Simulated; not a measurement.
# H_i (antibonding, by N) in GaN (F-43m), charge 0

Wanted: the geometry of H_i (antibonding, by N) at charge 0 in GaN (F-43m), and the states that it brings. We take a cell of 54 host atoms with 1 H put in.

Method: plane-wave PAW DFT, r2SCAN; relaxation and single points of a defect supercell.

## (1) Starting point

The cell holds 55 atoms: 27 Ga, 27 N and 1 H. Its edges and angles: a = 9.542 Å, b = 9.542 Å, c = 9.542 Å, α = 60.0°, β = 60.0°, γ = 60.0°. It derives from GaN (space group F-43m). Nearest the centre at fractional (0.461, 0.284, 0.461): H55 at 0.00 Å, N28 at 1.03 Å, Ga29 at 1.88 Å, Ga45 at 1.88 Å, Ga27 at 1.88 Å, N40 at 2.41 Å, N24 at 2.41 Å, N22 at 2.41 Å.

Structure file:

```xyz
55
Lattice="0.0000 6.7473 6.7473 6.7473 0.0000 6.7473 6.7473 6.7473 0.0000" Properties=species:S:1:pos:R:3 pbc="T T T"
Ga    0.0000    0.0000    0.0000
N     1.1245    1.1245    1.1245
Ga    2.2491    2.2491    0.0000
N     3.3736    3.3736    1.1245
Ga    4.4982    4.4982    0.0000
N     5.6227    5.6227    1.1245
Ga    2.2491    0.0000    2.2491
N     3.3736    1.1245    3.3736
Ga    4.4982    2.2491    2.2491
N     5.6227    3.3736    3.3736
Ga    6.7473    4.4982    2.2491
N     7.8718    5.6227    3.3736
Ga    4.4982    0.0000    4.4982
N     5.6227    1.1245    5.6227
Ga    6.7473    2.2491    4.4982
N     7.8718    3.3736    5.6227
Ga    8.9964    4.4982    4.4982
N    10.1209    5.6227    5.6227
Ga    0.0000    2.2491    2.2491
N     1.1245    3.3736    3.3736
Ga    2.2491    4.4982    2.2491
N     3.3736    5.6227    3.3736
Ga    4.4982    6.7473    2.2491
N     5.6227    7.8718    3.3736
Ga    2.2491    2.2491    4.4982
N     3.3736    3.3736    5.6227
Ga    4.4982    4.4982    4.4982
N     5.6227    5.6227    5.6227
Ga    6.7473    6.7473    4.4982
N     7.8718    7.8718    5.6227
Ga    4.4982    2.2491    6.7473
N     5.6227    3.3736    7.8718
Ga    6.7473    4.4982    6.7473
N     7.8718    5.6227    7.8718
Ga    8.9964    6.7473    6.7473
N    10.1209    7.8718    7.8718
Ga    0.0000    4.4982    4.4982
N     1.1245    5.6227    5.6227
Ga    2.2491    6.7473    4.4982
N     3.3736    7.8718    5.6227
Ga    4.4982    8.9964    4.4982
N     5.6227   10.1209    5.6227
Ga    2.2491    4.4982    6.7473
N     3.3736    5.6227    7.8718
Ga    4.4982    6.7473    6.7473
N     5.6227    7.8718    7.8718
Ga    6.7473    8.9964    6.7473
N     7.8718   10.1209    7.8718
Ga    4.4982    4.4982    8.9964
N     5.6227    5.6227   10.1209
Ga    6.7473    6.7473    8.9964
N     7.8718    7.8718   10.1209
Ga    8.9964    8.9964    8.9964
N    10.1209   10.1209   10.1209
H     5.0281    6.2174    5.0281
```

Known beforehand: the electronic dielectric constant, 6.00, and the static one, 10.56, computed on the host (DFPT, PBEsol, on the r2SCAN cell), and a cell off the functional's own equilibrium shifts the ionic part.

The cell's shortest repeat is 9.5 Å.

Spin is on, and the cell's moment is fixed at 1 μB.

## (2) Relaxation, r2SCAN

Random displacements of about 0.05 Å break the site symmetry at the start, so that the relaxation can reach a distorted minimum if there is one. Forces are taken on a 2×2×2 shifted mesh. The electron count is odd, so at least one spin is unpaired; this run locks the moment at 1 μB.

The input, q0_M1.relax/input.yaml:

```yaml
crystal:
  lattice:
    - [0.0, 6.74729083, 6.74729083]
    - [6.74729083, 0.0, 6.74729083]
    - [6.74729083, 6.74729083, 0.0]
  atoms:
    - { symbol: Ga, position: [0.0, 0.0, 0.0] }
    - { symbol: "N", position: [0.08333333, 0.08333333, 0.08333333] }
    - { symbol: Ga, position: [0.0, 0.0, 0.33333333] }
    - { symbol: "N", position: [0.08333333, 0.08333333, 0.41666667] }
    - { symbol: Ga, position: [0.0, 0.0, 0.66666667] }
    - { symbol: "N", position: [0.08333333, 0.08333333, 0.75] }
    - { symbol: Ga, position: [0.0, 0.33333333, 0.0] }
    - { symbol: "N", position: [0.08333333, 0.41666667, 0.08333333] }
    - { symbol: Ga, position: [0.0, 0.33333333, 0.33333333] }
    - { symbol: "N", position: [0.08333333, 0.41666667, 0.41666667] }
    - { symbol: Ga, position: [0.0, 0.33333333, 0.66666667] }
    - { symbol: "N", position: [0.08333333, 0.41666667, 0.75] }
    - { symbol: Ga, position: [0.0, 0.66666667, 0.0] }
    - { symbol: "N", position: [0.08333333, 0.75, 0.08333333] }
    - { symbol: Ga, position: [0.0, 0.66666667, 0.33333333] }
    - { symbol: "N", position: [0.08333333, 0.75, 0.41666667] }
    - { symbol: Ga, position: [0.0, 0.66666667, 0.66666667] }
    - { symbol: "N", position: [0.08333333, 0.75, 0.75] }
    - { symbol: Ga, position: [0.33333333, 0.0, 0.0] }
    - { symbol: "N", position: [0.41666667, 0.08333333, 0.08333333] }
    - { symbol: Ga, position: [0.33333333, 0.0, 0.33333333] }
    - { symbol: "N", position: [0.41666667, 0.08333333, 0.41666667] }
    - { symbol: Ga, position: [0.33333333, 0.0, 0.66666667] }
    - { symbol: "N", position: [0.41666667, 0.08333333, 0.75] }
    - { symbol: Ga, position: [0.33333333, 0.33333333, 0.0] }
    - { symbol: "N", position: [0.41666667, 0.41666667, 0.08333333] }
    - { symbol: Ga, position: [0.33333333, 0.33333333, 0.33333333] }
    - { symbol: "N", position: [0.41666667, 0.41666667, 0.41666667] }
    - { symbol: Ga, position: [0.33333333, 0.33333333, 0.66666667] }
    - { symbol: "N", position: [0.41666667, 0.41666667, 0.75] }
    - { symbol: Ga, position: [0.33333333, 0.66666667, 0.0] }
    - { symbol: "N", position: [0.41666667, 0.75, 0.08333333] }
    - { symbol: Ga, position: [0.33333333, 0.66666667, 0.33333333] }
    - { symbol: "N", position: [0.41666667, 0.75, 0.41666667] }
    - { symbol: Ga, position: [0.33333333, 0.66666667, 0.66666667] }
    - { symbol: "N", position: [0.41666667, 0.75, 0.75] }
    - { symbol: Ga, position: [0.66666667, 0.0, 0.0] }
    - { symbol: "N", position: [0.75, 0.08333333, 0.08333333] }
    - { symbol: Ga, position: [0.66666667, 0.0, 0.33333333] }
    - { symbol: "N", position: [0.75, 0.08333333, 0.41666667] }
    - { symbol: Ga, position: [0.66666667, 0.0, 0.66666667] }
    - { symbol: "N", position: [0.75, 0.08333333, 0.75] }
    - { symbol: Ga, position: [0.66666667, 0.33333333, 0.0] }
    - { symbol: "N", position: [0.75, 0.41666667, 0.08333333] }
    - { symbol: Ga, position: [0.66666667, 0.33333333, 0.33333333] }
    - { symbol: "N", position: [0.75, 0.41666667, 0.41666667] }
    - { symbol: Ga, position: [0.66666667, 0.33333333, 0.66666667] }
    - { symbol: "N", position: [0.75, 0.41666667, 0.75] }
    - { symbol: Ga, position: [0.66666667, 0.66666667, 0.0] }
    - { symbol: "N", position: [0.75, 0.75, 0.08333333] }
    - { symbol: Ga, position: [0.66666667, 0.66666667, 0.33333333] }
    - { symbol: "N", position: [0.75, 0.75, 0.41666667] }
    - { symbol: Ga, position: [0.66666667, 0.66666667, 0.66666667] }
    - { symbol: "N", position: [0.75, 0.75, 0.75] }
    - { symbol: H, position: [0.460735, 0.284462, 0.460735] }
  host:
    repeats: [3, 3, 3]
    atoms:
      - { symbol: Ga, position: [0.0, 0.0, 0.0] }
      - { symbol: "N", position: [0.25, 0.25, 0.25] }
basis:
  ecutwfc: 500
  xc_grid: 2
hamiltonian:
  xc: r2scan
  pseudopotentials: { kind: paw, paw: { folder: soft_1 } }
kpoints:
  mp_grid: { grid: [2, 2, 2], shift: [0.5, 0.5, 0.5] }
magnetization:
  spin_polarized: true
  initial_magnetization: 1
  spin_locking: { lock_magnetization: hard }
scf:
  occupations: { method: fixed }
  max_iter: 80
output:
  forces: true
  charged_corrections:
    epsilon: 6.0
    static_epsilon: 10.56
    defect_position: [0.460735, 0.284462, 0.460735]
relax:
  f_tol: 0.02
  max_steps: 80
  random_displacement: { amplitude: 0.05, seed: 87 }
checkpoint:
  write: "../q0_M1.relax.run"
  compress: false
  write_wavefunctions: true
  write_every: 100000
```

Started as:

```sh
$ dft run input.yaml --threads 4 --pin off --max-ram 15073MiB --backend cpu --events-out ev --progress --plain --runs-dir out
```

Numbers of over 12 decimals in the logs are rounded to 6 here.

Output:

```text
[... repeated set-up lines and file paths are left out, and long positions are rounded to six places ...]
Warning: This run holds its total moment fixed (magnetization.spin_locking.lock_magnetization: hard) and mixes its density by anderson or broyden (scf.mixing.algorithm, typed or taken by auto). [...]
Engine: dft, aarch64-unknown-linux-gnu
Pseudopotentials: kind: paw
Pseudopotential: Ga, paw, valence charge 13, recommended cutoff 500 eV (meta_gga), soft_1/Ga.paw
Pseudopotential: N, paw, valence charge 5, recommended cutoff 500 eV (meta_gga), soft_1/N.paw
Pseudopotential: H, paw, valence charge 1, recommended cutoff 500 eV (meta_gga), soft_1/H.paw
Functional definition: r2SCAN
  parameter k0 = 0.174
  parameter k1 = 0.065
  parameter a1 = 4.9479
  exchange = r2scan_x(k0 = k0, k1 = k1, a1 = a1)
  correlation = r2scan_c
Crystal: 55 atoms, lattice volume = 614.353 Å³
Basis set: ecut = 500 eV, 15593 PW (Γ), exchange–correlation on 144×144×144 points (8 copies of the dense FFT grid, shifted against one another)
Bands: 299, of which v1, the nominal top of the filled ones, is band 244 counted from 1 (243 counted from 0)
Symmetry: 1 space group operations
k-points: 4 of 8 (time reversal used)
Non-local potential: Ga, projectors of the file, l = 0: 2, l = 1: 2, l = 2: 3, l = 3: 1
Non-local potential: N, projectors of the file, l = 0: 2, l = 1: 2, l = 2: 1
Non-local potential: H, projectors of the file, l = 0: 2, l = 1: 1
PAW form: soft (Blöchl's): semilocal exchange-correlation on the pseudo side does not see the compensation charge
PAW frozen core: Ga, regenerated for the run's functional (the file was generated under x = pbe(κ = 0.804, μ = 0.219515), c = pbe(β = 0.066725))
PAW frozen core: N, regenerated for the run's functional (the file was generated under x = pbe(κ = 0.804, μ = 0.219515), c = pbe(β = 0.066725))
PAW one-centre angular grid: Ga, 590 points (default); XC on 160 Gauss nodes
PAW one-centre angular grid: N, 302 points (default); XC on 160 Gauss nodes
PAW one-centre angular grid: H, 302 points (default); XC on 160 Gauss nodes
Initial density: superposition of atomic densities (chi_scale 0.1, normalization cell, long waves kept (reshape's long-wave potential 0.04 eV rms))
Starting moments: Σ|m| = 1 μB on 55 of 55 sites
Initial wavefunctions: pseudopotential atomic-orbital guess
Functional: x = r2scan, c = r2scan; τ floored in thin density (d = 2e-4 eV/Å³)
SCF iter   1: F=—  HF=-112786.417418 eV  |F-HF|=—  |Δ(HF+E_count)|=         —  Δρ=5.94e-2 (↑5.71e-2 ↓5.94e-2)  dr2=6.87e1  dr2_τ=1.98e0  dr2_m=2.52e-2  M=1.000 μB ∫|m|=1.038 μB  β_m=1.20  ethr=3.10e-3  ⟨swp⟩=4.2  Hψ=6327  notcnv=0  defer=401
preconditioner: auto → Resta (q_TF=auto, 2.625 Å⁻¹)  ε∞=4.4  [insulator: Δε(μ)=0.584 eV  Ē_g=17.940 eV  n_scr=168 (ndim 8)  ℏωp=33.1 eV  f_vac=0.000  ε∞_Penn≈4.4]
spin=Collinear: Resta preconditioning applied to the charge; magnetization (m = ρ↑ − ρ↓) channel mixes plain (no charge-response kernel on spin).
SCF iter   2: F=—  HF=-112774.901523 eV  |F-HF|=—  |Δ(HF+E_count)|=    1.15e1  Δρ=3.72e-2 (↑3.72e-2 ↓3.66e-2)  dr2=2.43e1  dr2_τ=1.01e-1  dr2_m=9.53e-4  M=1.000 μB ∫|m|=1.075 μB  β_m=1.20  ethr=3.10e-3  ⟨swp⟩=2.0  Hψ=4097  notcnv=0  defer=409  κ⁻¹=1.0e0(r=1)
SCF iter   3: F=—  HF=-112772.819738 eV  |F-HF|=—  |Δ(HF+E_count)|=    2.08e0  Δρ=1.71e-2 (↑1.66e-2 ↓1.71e-2)  dr2=3.81e0  dr2_τ=2.26e-2  dr2_m=1.05e-3  M=1.000 μB ∫|m|=1.089 μB  β_m=1.20  ethr=3.10e-3  ⟨swp⟩=2.1  Hψ=3957  notcnv=0  defer=418  κ⁻¹=7.5e-2(r=2)
SCF iter   4: F=—  HF=-112772.787882 eV  |F-HF|=—  |Δ(HF+E_count)|=   3.19e-2  Δρ=9.52e-3 (↑9.52e-3 ↓9.28e-3)  dr2=1.20e0  dr2_τ=1.16e-2  dr2_m=2.67e-4  M=1.000 μB ∫|m|=1.086 μB  β_m=1.20  ethr=7.82e-4  ⟨swp⟩=2.0  Hψ=2712  notcnv=0  defer=425  κ⁻¹=9.8e-3(r=3)
SCF iter   5: F=—  HF=-112772.716838 eV  |F-HF|=—  |Δ(HF+E_count)|=   7.10e-2  Δρ=2.44e-3 (↑2.44e-3 ↓2.04e-3)  dr2=5.77e-2  dr2_τ=4.80e-4  dr2_m=5.78e-4  M=1.000 μB ∫|m|=1.081 μB  β_m=1.20  ethr=2.46e-4  ⟨swp⟩=2.1  Hψ=2821  notcnv=0  defer=427  κ⁻¹=2.6e-4(r=4)
SCF iter   6: F=—  HF=-112772.749971 eV  |F-HF|=—  |Δ(HF+E_count)|=   3.31e-2  Δρ=1.76e-3 (↑1.49e-3 ↓1.76e-3)  dr2=2.74e-2  dr2_τ=1.62e-4  dr2_m=1.79e-4  M=1.000 μB ∫|m|=1.090 μB  β_m=1.20  ethr=1.18e-5  ⟨swp⟩=2.1  Hψ=3307  notcnv=0  defer=428  κ⁻¹=2.2e-4(r=5)
SCF iter   7: F=—  HF=-112772.771424 eV  |F-HF|=—  |Δ(HF+E_count)|=   2.15e-2  Δρ=5.03e-4 (↑5.03e-4 ↓4.07e-4)  dr2=2.62e-3  dr2_τ=2.57e-5  dr2_m=8.90e-5  M=1.000 μB ∫|m|=1.092 μB  β_m=1.20  ethr=5.62e-6  ⟨swp⟩=2.2  Hψ=3956  notcnv=0  defer=428  κ⁻¹=3.6e-5(r=6)
SCF iter   8: F=—  HF=-112772.771380 eV  |F-HF|=—  |Δ(HF+E_count)|=   4.40e-5  Δρ=1.69e-4 (↑1.69e-4 ↓1.64e-4)  dr2=3.73e-4  dr2_τ=4.23e-6  dr2_m=3.52e-6  M=1.000 μB ∫|m|=1.087 μB  β_m=1.20  ethr=5.39e-7  ⟨swp⟩=2.0  Hψ=4356  notcnv=0  defer=428  κ⁻¹=1.5e-5(r=7)
SCF iter   9: F=—  HF=-112772.771666 eV  |F-HF|=—  |Δ(HF+E_count)|=   2.87e-4  Δρ=9.42e-5 (↑8.53e-5 ↓9.42e-5)  dr2=6.77e-5  dr2_τ=1.14e-6  dr2_m=2.76e-6  M=1.000 μB ∫|m|=1.087 μB  β_m=1.20  ethr=7.67e-8  ⟨swp⟩=3.0  Hψ=3945  notcnv=0  defer=428  κ⁻¹=2.1e-6(r=8)
[...]
relax step   3: F+E_penalty+E_count = -112774.67897524 eV  Δ(F+E_penalty+E_count) = -4.683e-1 eV  max|allowed force component| = 2.499e-1 eV/Å  Δτ_max = 0.0889 Å  (8 SCF iters, dr2 threshold 9.61e-5 eV, accepted)
relax step   4: F+E_penalty+E_count = -112774.71035433 eV  Δ(F+E_penalty+E_count) = -3.138e-2 eV  max|allowed force component| = 9.095e-2 eV/Å  Δτ_max = 0.0437 Å  (8 SCF iters, dr2 threshold 3.90e-6 eV, accepted)
relax step   5: F+E_penalty+E_count = -112774.71271298 eV  Δ(F+E_penalty+E_count) = -2.359e-3 eV  max|allowed force component| = 1.932e-1 eV/Å  Δτ_max = 0.0346 Å  (8 SCF iters, dr2 threshold 5.17e-7 eV, accepted)
relax step   6: F+E_penalty+E_count = -112774.71460880 eV  Δ(F+E_penalty+E_count) = -1.896e-3 eV  max|allowed force component| = 5.233e-2 eV/Å  Δτ_max = 0.0134 Å  (6 SCF iters, dr2 threshold 4.94e-6 eV, accepted)
[...]
relax step   7: F+E_penalty+E_count = -112774.71490045 eV  Δ(F+E_penalty+E_count) = -2.916e-4 eV  max|allowed force component| = 7.573e-3 eV/Å  Δτ_max = 0.0074 Å  (8 SCF iters, accepted)
NSCF: frozen V_eff on 4 k-points
the band table was solved once a step of the walk had ended and its energy, with any forces and stress, was formed, with the checks that follow a solve (9347 applications of the Hamiltonian). They found nothing against the state; [...]
iter 1 solved again at ethr=2.23e-12 eV; its pass at ethr=3.10e-3 eV (dr2=1.09e-8 eV) is discarded
SCF iter   1: F=—  HF=-112774.714900 eV  |F-HF|=—  |Δ(HF+E_count)|=         —  Δρ=8.18e-7 (↑8.18e-7 ↓7.64e-7)  dr2=1.09e-8  dr2_τ=1.10e-10  dr2_m=3.41e-10  M=1.000 μB ∫|m|=1.091 μB  β_m=1.20  ethr=2.23e-12  ⟨swp⟩=2.4  Hψ=8071  notcnv=0
SCF iter   2: F=-112774.714900 eV  HF=-112774.714900 eV  |F-HF|=4.50e-9  |Δ(HF+E_count)|=   4.35e-9  Δρ=5.80e-7 (↑5.72e-7 ↓5.80e-7)  dr2=6.45e-9  dr2_τ=4.64e-11  dr2_m=1.33e-11  M=1.000 μB ∫|m|=1.091 μB  ethr=2.23e-12  ⟨swp⟩=2.0  Hψ=4372  notcnv=0
SCF 8 converged in 2 iterations: F = -112774.714900 eV  dr2 = 6.45e-9
NSCF: frozen V_eff on 4 k-points
the band table was solved once a step of the walk had ended and its energy, with any forces and stress, was formed, with the checks that follow a solve (7151 applications of the Hamiltonian). They found nothing against the state; [...]
SCF converged after 2 iterations
Stability not checked: this state was not tested for a lower state beside it, because the mixer in use, unlike msr1, does not test its closes by its own steps (another_mixer; see scf.mixing.algorithm and scf.lower_state_search)
Magnetization: 1.0000 μB (244.0000 up, 243.0000 down)
Absolute magnetization: 1.0449 μB (∫|ρ↑−ρ↓|, with the PAW one-centre terms)
Spin contamination: 0.0004 ħ² per cell (⟨S²⟩ above its minimum at these occupations)
Per-site moments (μB) at R_I (Å): [(0.00182359, 0.802846), (0.017595, 0.802997), (0.00374757, 0.802915), [... 52 left out ...]
Free energy (F): -112774.714900 eV
Harris-Foulkes:  -112774.714900 eV  (|F-HF|=4.50e-9)
Internal energy: -112774.714900 eV  (E = F + TS)
E sigma→0 (E₀):  -112774.714900 eV
Fermi energy:    12.740636 (↑ 13.197193, ↓ 9.415923) eV
--- Per-component energies (eV) ---
  E_band       = -395.325913
  E_kinetic    = 6518.082745
  E_local      = -38138.719701  (includes V_loc(G=0)·N_el)
  E_nonlocal   = -1433.085398
  E_hartree    = 24223.889584
  E_xc         = -3141.820213
  E_vxc        = -3800.545490  (∫ρ·V_xc dr)
  E_paw        = -57812.651048  (= ΣΔE_a)
  E_vpaw       = -12196.335799  (= ΣTr[D̂ρ^β])
  E_aug_tail   = 0.000389  (compensation charges beyond the density's cutoff)
  E_vtau       = 207.498339  (kinetic-family band-sum trace: ∫τ·v_τ [+ j·A + Jᵃ·Aᵃ] dr)
  E_ewald      = -42971.980245
  E_core_change = -18.431014  (= ΣΔE_core)
  E_smearing   = -0.000000  (= −TS)
  E_closure    = -0.000000  (closes the sum)
  Σ components = -112774.714900   (vs F -112774.714900, Δ=0.00e0)
--- Forces (eV/Å), atoms counted from 1 ---
  atom   1  Ga     0.00026053     0.00009653     0.00030248
  atom   2  N      0.00116442    -0.00022098     0.00119598
  [... 19 atoms left out ...]
  atom  22  N     -0.00195087    -0.00245008    -0.00152359
  atom  23  Ga    -0.00109944     0.00084062     0.00037630
  atom  24  N      0.00278464     0.00139352    -0.00174243
  [... 2 atoms left out ...]
  atom  27  Ga     0.00137750     0.00683898     0.00122023
  atom  28  N     -0.00230960     0.00130753    -0.00160880
  atom  29  Ga    -0.00764321    -0.00136036     0.00153714
  [... 10 atoms left out ...]
  atom  40  N     -0.00220397     0.00152863     0.00279124
  atom  41  Ga    -0.00116061     0.00012954    -0.00084486
  [... 3 atoms left out ...]
  atom  45  Ga     0.00139222    -0.00094505    -0.00695872
  [... 9 atoms left out ...]
  atom  55  H     -0.00393273     0.00498220    -0.00467274
  max |Σ_I F_I| component: 4.18e-3 eV/Å
--- Band table (eV; the first three rows and the last of 8) ---
  k-point 0 ↑: bands = ["-8.0526", "-7.1670", "-6.7658", "-6.6200", [... 291 left out ...] "18.9746", "19.6396", "20.0151", "20.1474"]
  k-point 1 ↑: bands = ["-8.0417", "-7.0254", "-6.8763", "-6.7419", [... 291 left out ...] "19.0481", "19.1699", "19.4082", "19.6644"]
  [... further k-points left out ...]
--- Relaxed structure (7 steps of the walk, 7 accepted, 0 SCFs on fresh bases) ---
  F+E_penalty+E_count = -112774.71490045 eV   max|allowed force component| = 7.573e-3 eV/Å
  atoms:
    - { symbol: Ga, position: [-0.000925, 0.000381, 3.5539456647423854e-5] }
    - { symbol: N, position: [0.083077, 0.082526, 0.084041] }
    [... 19 atoms left out ...]
    - { symbol: N, position: [0.415240, 0.084377, 0.416206] }
    - { symbol: Ga, position: [0.330908, 0.000766, 0.667540] }
    - { symbol: N, position: [0.415239, 0.084292, 0.751119] }
    [... 2 atoms left out ...]
    - { symbol: Ga, position: [0.323935, 0.333845, 0.324916] }
    - { symbol: N, position: [0.425169, 0.389317, 0.426162] }
    - { symbol: Ga, position: [0.324087, 0.333770, 0.683908] }
    [... 10 atoms left out ...]
    - { symbol: N, position: [0.750149, 0.084295, 0.416205] }
    - { symbol: Ga, position: [0.666626, 0.000676, 0.667594] }
    [... 3 atoms left out ...]
    - { symbol: Ga, position: [0.682930, 0.333774, 0.325064] }
    [... 9 atoms left out ...]
    - { symbol: H, position: [0.469202, 0.256419, 0.470125] }
```

Elapsed: 16 min, on 4 threads of Arm Neoverse V1, shared host; peak memory 6.1 GiB; 62 min of CPU time.

Relaxation path:

| step | energy less that of the first step (eV) | largest force component (eV/Å) |
| --- | --- | --- |
| 1 | 0.0000 | 2.4040 |
| 2 | -1.4386 | 1.2401 |
| 3 | -1.9070 | 0.2499 |
| 4 | -1.9384 | 0.0909 |
| 5 | -1.9407 | 0.1932 |
| 6 | -1.9426 | 0.0523 |
| 7 | -1.9429 | 0.0076 |

The atoms that moved most (Å, from the sites as typed, ahead of the random displacement, the mean shift of all atoms taken out):

| atom | dx | dy | dz | length |
| --- | --- | --- | --- | --- |
| H55 | -0.126 | 0.120 | -0.126 | 0.215 |
| N28 | -0.121 | 0.121 | -0.121 | 0.209 |
| Ga27 | -0.053 | -0.121 | -0.054 | 0.142 |
| Ga29 | 0.119 | 0.054 | -0.053 | 0.141 |
| Ga45 | -0.053 | 0.053 | 0.119 | 0.141 |
| Ga33 | 0.035 | -0.036 | 0.035 | 0.061 |
| N10 | 0.016 | -0.022 | -0.009 | 0.029 |
| N30 | 0.022 | 0.009 | 0.016 | 0.029 |

The largest force component ends at 0.0076 eV/Å, within the tolerance of 0.02 eV/Å. The energy fell by 1.94 eV, counted from the randomly displaced start.

Neighbours of H55 at the end:

| atom | distance (Å) |
| --- | --- |
| N28 | 1.035 |
| Ga27 | 2.064 |
| Ga45 | 2.069 |
| Ga29 | 2.069 |
| N22 | 2.276 |
| N40 | 2.283 |
| N24 | 2.283 |
| Ga39 | 2.716 |
| Ga23 | 2.716 |
| Ga41 | 2.722 |

[end of part 1 of 2]

[Logs are printed without paths, hosts, clocks, repeated set-up lines and the standing remarks that a program may print on its own settings, such as how far it seeks lower states.]

[Hosts, paths, dates, database ids (printed as entryN), source tags and the programs' standing remarks are cut or masked in the printed files.]

[A defect's name tells the site on which it was built; relaxed atoms can leave that site.]

[For some hosts the program warned that the k-mesh of the response run may be too coarse for force constants and the static dielectric constant; such warnings are not shown here.]
